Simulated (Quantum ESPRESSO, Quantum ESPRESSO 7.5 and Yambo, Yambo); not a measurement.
# CdWO4 (P2/c): G0W0 on several meshes in Yambo

How does the mesh move the gap of CdWO4 (P2/c)?

Calculated with Quantum ESPRESSO 7.5 and Yambo 5.3.0; LDA and many-body steps on it, plane waves.

Most raw output is cut from this account.

### 1. Starting point

Symmetry: P2/c, No. 13, monoclinic system. The conventional cell has a = 5.040 Å, b = 5.870 Å, c = 5.084 Å, α = 90.00°, β = 91.48°, γ = 90.00°. Nearest to Cd lie 6 O at 2.20 to 2.43 Å. Nearest to W lie 6 O at 1.78 to 2.15 Å. Nearest to O lie 2 W at 1.92 to 2.15 Å and 1 Cd at 2.20 Å. Nearest to O lie 1 W at 1.78 Å and 2 Cd at 2.28 to 2.43 Å. Farther neighbours and most contacts between anions are not listed.

The cell and positions come from the Crystallography Open Database and are kept as given unless a step says otherwise. Spin-orbit coupling is left out unless a step names it.

### 2. Empty states on the mesh, 4×2×2 mesh, 349 bands

This step: Quantum ESPRESSO 7.5; DFT, LDA, plane waves, norm-conserving pseudopotentials.

The sums over transitions need many empty states on a uniform mesh; this step solves for them.

pw.in

```
&control
  calculation = 'nscf'
  prefix = 'x'
  outdir = 'o'
  pseudo_dir = 'pseudo'
/
&system
  ibrav = 0
  nat = 12
  ntyp = 3
  ecutwfc = 94.0
  nbnd = 349
  force_symmorphic = .true.
/
&electrons
  conv_thr = 1e-9
  electron_maxstep = 80
  diago_full_acc = .true.
  diago_thr_init = 5e-6
/
ATOMIC_SPECIES
  Cd 112.41 Cd.upf
  W 183.84 W.upf
  O 15.999 O.upf
CELL_PARAMETERS angstrom
  5.0400000000 -0.0000000000 0.0000000000
  -0.0000000000 5.8701000000 -0.0000000000
  -0.1309573182 -0.0000000000 5.0824131071
ATOMIC_POSITIONS crystal
  Cd 0.5000000000 0.6972900000 0.2500000000
  Cd 0.5000000000 0.3027100000 0.7500000000
  W 0.0000000000 0.1785500000 0.2500000000
  W 0.0000000000 0.8214500000 0.7500000000
  O 0.2018000000 0.0955000000 0.9504000000
  O 0.7982000000 0.0955000000 0.5496000000
  O 0.7982000000 0.9045000000 0.0496000000
  O 0.2018000000 0.9045000000 0.4504000000
  O 0.2420000000 0.3703000000 0.3839000000
  O 0.7580000000 0.3703000000 0.1161000000
  O 0.7580000000 0.6297000000 0.6161000000
  O 0.2420000000 0.6297000000 0.8839000000
K_POINTS automatic
  4 2 2 0 0 0
```

Started as:

```
OMP_NUM_THREADS=1 mpirun -n 8 pw.x -nk 4 -in pw.in > pw.out
```

Wall time 2.8 min (8 MPI ranks of Arm Neoverse V2, shared host); peak memory 2.5 GiB; 22 min of CPU time.

Numbers from this step:

```yaml
gap: 2.998 eV
k_of_the_valence_top: 0, -0.5, 0
k_of_the_conduction_bottom: 0, -0.5, 0
least_direct_gap: 2.998 eV
k_points_computed: 12
lowest_point_of_the_top_converged_band_above_the_valence_top: 81.7567 eV
```

On this mesh the gap is 2.998 eV.

The density comes from a self-consistent run that is not shown.

### 3. Conversion and set-up

This step: Yambo 5.3.0; conversion and set-up on LDA, plane waves, norm-conserving pseudopotentials.

The states are converted to the many-body program's format and the q mesh is built.

Started as:

```
(cd o/x.save; p2y > p2y.log; mv SAVE ../..); yambo > setup.log
```

### 4. 4×2×2

Now the one-shot GW correction: screening in the RPA, then the self-energy of the levels asked for.

This step: G0W0 on LDA, plane waves, norm-conserving pseudopotentials.

gw2.in

```
HF_and_locXC
gw0
dyson
ppa
em1d
rim_cut
RandQpts= 1000000
RandGvec= 1 RL
EXXRLvcs= 94 Ry
VXCRLvcs= 376 Ry
Chimod= "HARTREE"
% BndsRnXp
 1 | 176 |
%
NGsBlkXp= 6 Ry
% LongDrXp
 1 | 1 | 1 |
%
% GbndRnge
 1 | 176 |
%
DysSolver= "n"
ExtendOut
PPAPntXp= 27.21138 eV
% QPkrange
 3 | 3 | 57 | 60 |
 1 | 1 | 57 | 60 |
%
```

Started as:

```
OMP_NUM_THREADS=2 mpirun -n 4 yambo -F gw2.in -J gw2 -C gw2 > gw2.log
```

Numbers from this step:

```yaml
g0w0_gap_on_the_points_computed: 4.878 eV
starting_gap_on_the_mesh: 2.998 eV
k_of_the_valence_top: 0, -0.5, 0
k_of_the_conduction_bottom: 0, -0.5, 0
least_direct_g0w0_gap_on_the_computed_points: 4.878 eV
z_at_the_valence_top: 0.7871
z_at_the_conduction_bottom: 0.8244
```

The gap on the mesh goes from 3.00 eV to 4.88 eV, a correction of +1.88 eV.

### 5. Empty states on the mesh, 2×2×2 mesh, 176 bands

This step: Quantum ESPRESSO 7.5; DFT, LDA, plane waves, norm-conserving pseudopotentials.

pw.in, as its differences from that of step 2:

```diff
@@ -11,3 +11,3 @@
   ecutwfc = 94.0
-  nbnd = 349
+  nbnd = 176
   force_symmorphic = .true.
@@ -42,2 +42,2 @@
 K_POINTS automatic
-  4 2 2 0 0 0
+  2 2 2 0 0 0
```

Started as:

```
OMP_NUM_THREADS=1 mpirun -n 8 pw.x -nk 4 -in pw.in > pw.out
```

Elapsed: 34 s, on 8 MPI ranks; peak memory 1.6 GiB.

Numbers from this step:

```
gap                                                           : 2.998 eV
k of the valence top                                          : 0, -0.5, 0
k of the conduction bottom                                    : 0, -0.5, 0
least direct gap                                              : 2.998 eV
k points computed                                             : 8
lowest point of the top converged band, above the valence top : 43.66 eV
```

On this mesh the gap is 2.998 eV.

### 6. Conversion and set-up

This step: Yambo 5.3.0; conversion and set-up on LDA, plane waves, norm-conserving pseudopotentials.

Started as:

```
(cd o/x.save; p2y > p2y.log; mv SAVE ../..); yambo > setup.log
```

### 7. 2×2×2

This step: G0W0 on LDA, plane waves, norm-conserving pseudopotentials.

gw11.in is the same as gw2.in of step 4.

Started as:

```
OMP_NUM_THREADS=2 mpirun -n 4 yambo -F gw11.in -J gw11 -C gw11 > gw11.log
```

This step gave:

* G0W0 gap on the points computed: 4.878 eV
* starting gap on the mesh: 2.998 eV
* k of the valence top: 0, -0.5, 0
* k of the conduction bottom: 0, -0.5, 0
* least direct G0W0 gap on the computed points: 4.878 eV
* Z at the valence top: 0.7872
* Z at the conduction bottom: 0.8253

Against G0W0 in Yambo (4×2×2 mesh, 176 bands, screening to 81.6 eV, Godby-Needs plasmon pole), the gap moves by +0.0001 eV.

### 8. Side by side

| run | mesh | bands | screening cutoff (eV) | DFT gap (eV) | gap on the mesh (eV) | direct (eV) |
| --- | --- | --- | --- | --- | --- | --- |
| 4×2×2 | 4×2×2 | 176 | 81.6 | 2.998 | 4.878 | 4.878 |
| 2×2×2 | 2×2×2 | 176 | 81.6 | 2.998 | 4.878 | 4.878 |

### 9. Summary of results

| Item | Value |
| --- | --- |
| 4×2×2 | 4.878 eV |
| 2×2×2 | 4.878 eV |
| known limits | not at the basis limit; d shell near the gap, gap tends to lie low; no spin-orbit coupling; coarse k mesh |

What this shows: 2×2×2: no change against 4×2×2. Bands and cutoff are finite, so the gap is not at the basis limit. The miss can reach some tenths of an eV and take either sign; the mesh is an error of its own. In the G0W0 runs levels were corrected at 2 k points alone, so a gap called «on the mesh» is the least over those, and an edge elsewhere would be missed. The 4×2×2 mesh is coarse for this cell, which bears on the long-range parts of exchange and screening. A d shell, filled or nearly so, lies near the gap. One-shot GW converges very slowly in bands there, not always from below, and on a semilocal start the gap tends to come out low; starts rich in exact exchange can overshoot instead. The many-body steps are scalar-relativistic: spin-orbit coupling is not in them.

[Paths, hosts, dates, memory and timing lines, banners, echoed tables and standing remarks are left out of the program output.]

[Logs are printed without paths, hosts, clocks, repeated set-up lines and the standing remarks that a program may print on its own settings, such as how far it seeks lower states.]

[Runs of the session that timed out or met a known fault of the program may be left out.]

[Hosts, paths, dates, database ids (printed as entryN), source tags and the programs' standing remarks are cut or masked in the printed files.]
